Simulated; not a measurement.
# Electronic dielectric constant of zincblende BP under uniform compression: three fixed-polarisability rules

If a boron phosphide crystal is squeezed in an optical pressure cell, its optical thickness changes through its length and through its refractive index. The length follows from the compression. For the index I need the electronic dielectric constant ε, the response at frequencies above the lattice vibrations and well below the gap. The textbook rules get its change from the density alone, and I want to see whether they can be trusted here before I use one.

## Dipoles that keep their polarisability

I treat each formula unit, of volume V, as one dipole of polarisability α. In Gaussian units

P = (α/V) E_loc, with E_loc = E + bP.

Solving for P and using ε = 1 + 4πP/E gives

ε − 1 = 4π(α/V) / (1 − bα/V).

The choice of b is the first approximation. For point dipoles on cubic sites the Lorentz value b = 4π/3 is right, and then

(ε − 1)/(ε + 2) = 4πα/(3V).

The electrons of BP sit largely in covalent bonds that overlap and fill the cell, so point dipoles are a doubtful picture. The opposite extreme is b = 0, no local field:

ε − 1 = 4πα/V.

The second approximation is to hold α fixed while V changes. Lorentz-Lorenz then keeps V(ε − 1)/(ε + 2) constant, and the Drude form keeps V(ε − 1) constant. I add the empirical Gladstone-Dale rule, which keeps V(n − 1) constant, with n = √ε.

For small ε − 1 the three coincide, because ε + 2 ≈ 3 and n − 1 ≈ (ε − 1)/2. All three make ε rise under compression.

## The two cells

The starting structure came from the Crystallography Open Database. Uniform scaling leaves the fractional positions alone, which costs nothing here: symmetry fixes both sites of the zincblende cell.

| quantity | symbol | value | unit | origin |
| --- | --- | --- | --- | --- |
| volume per formula unit, reference cell | V_1 | 23.36 | Å³ | from the cell |
| electronic dielectric constant there, mean of the principal values (independent particles, no local fields) | ε_1 | 9.493 | – | computed [1] |
| volume per formula unit, scaled cell | V_2 | 21.96 | Å³ | from the cell |
| computed constant at the second volume, used only to infer the change of polarisability | ε_2 | 9.468 | – | computed [1] |
| least direct gap at the first volume | E(g,1) | 3.40 | eV | computed [1] |
| least direct gap at the second volume | E(g,2) | 3.50 | eV | computed [1] |

[1] Computed: unnamed code, DFT, PBE, plane-wave PAW, default files, scalar-relativistic, independent-particle optical response without local fields.

I keep ε₂ out of the predictions. The density ratio is

ρ₂/ρ₁ = V₁/V₂ = 23.36 Å³ / 21.96 Å³ = 1.064.

## Three predictions

For Lorentz-Lorenz I scale the factor x = (ε − 1)/(ε + 2) with the density and solve back for ε:

x₁ = (9.493 − 1)/(9.493 + 2) = 0.7390

x₂ = 0.7390 × 1.064 = 0.7863

ε_LL = (1 + 2 × 0.7863)/(1 − 0.7863) = 12.04

The denominator warns me: at x = 1 the formula diverges, and BP is near enough to that limit for a small change of density to be strongly amplified.

The Drude form has no such amplification:

ε_D = 1 + (9.493 − 1) × 1.064 = 10.04

For Gladstone-Dale, n₁ = √9.493 = 3.081, so

ε_GD = (1 + 2.081 × 1.064)² = (1 + 2.214)² = 10.33

## The polarisability the calculation implies

Now I let ε₂ in and turn the Lorentz-Lorenz relation round:

α₁ = 3 × 23.36 Å³ × 0.7390/(4π) = 4.121 Å³

α₂ = [3 × 21.96 Å³/(4π)] × (9.468 − 1)/(9.468 + 2) = 3.871 Å³

If α varies as V^Λ, then

Λ = ln(α₂/α₁)/ln(V₂/V₁)

Λ = ln(3.871/4.121)/ln(21.96/23.36) = (−0.06258)/(−0.06180) = 1.0

A fixed dipole would have Λ = 0. With Λ = 1 the ratio α/V stays constant, and so does ε, whatever the value of b. The exponent therefore does not hang on my choice of the Lorentz field.

| quantity | this estimate | held against | unit | estimate less reference |
| --- | --- | --- | --- | --- |
| Lorentz-Lorenz, against the calculation at the second volume | 12.04 | 9.468 (a) | – | +2.57 (+27 %) |
| Drude form, against the calculation at the second volume | 10.04 | 9.468 (a) | – | +0.57 (+6.0 %) |
| Gladstone-Dale, against the calculation at the second volume | 10.33 | 9.468 (a) | – | +0.86 (+9.1 %) |

(a) Full calculation, as in [1].

## Weighing the misses

The reference is a PBE calculation in the independent-particle approximation, not a measurement. The percentages flatter the rules, because most of ε was put in through ε₁. The predicted rises are 2.55, 0.55 and 0.84 for Lorentz-Lorenz, Drude and Gladstone-Dale, while the computed constant falls by 0.025. Each rule misses by practically the whole change it predicts.

I do not trust the sign of that small fall. Both optical sums used the same k mesh, and their estimated numerical error in ε is roughly 0.4 %, more than the fall itself. Such an error moves Λ by only a few hundredths. Rescuing even the Drude form would take an error of about 6 %, far more than that.

The common fault is the fixed α. The Drude form comes closest because it amplifies the density change least. That is no evidence against local fields in the real crystal, since the reference leaves them out and α is only an effective quantity.

The gaps suggest why α shrinks. A bound electron with resonance energy E_P is displaced by a static field in proportion to 1/E_P², so without a local field ε − 1 ∝ 1/(V E_P²), which is Penn's form. To hold ε steady against a density rise of about 6 %, E_P must grow by about 3 %. The least direct gap grows by 0.10 eV, also about 3 %. BP has an indirect gap, but the electronic response runs through vertical transitions, so the direct gap is the relevant one. It is still only a stand-in for the average E_P, so I take this as an argued cause, not a shown one.

PBE makes the gaps too small and the response of each transition too large. Most of that error should be common to both volumes and drop out of the change. For the pressure cell I would therefore hold the index of BP constant over this range and let only the length change; any of the three density rules would add a rise that the calculation does not show.

Measured cost of this study's runs, whether or not they are used above (SCF and optical response, PBE, BP, 2 atoms, cutoff 420 eV, dense mesh 10×10×10), all on 4 threads of Intel Xeon 6975P-C (Granite Rapids), shared host:

| k-mesh | wall time |
| --- | --- |
| 8×8×8 | 1.6 s |
| 9×9×9 | 1.5 s |
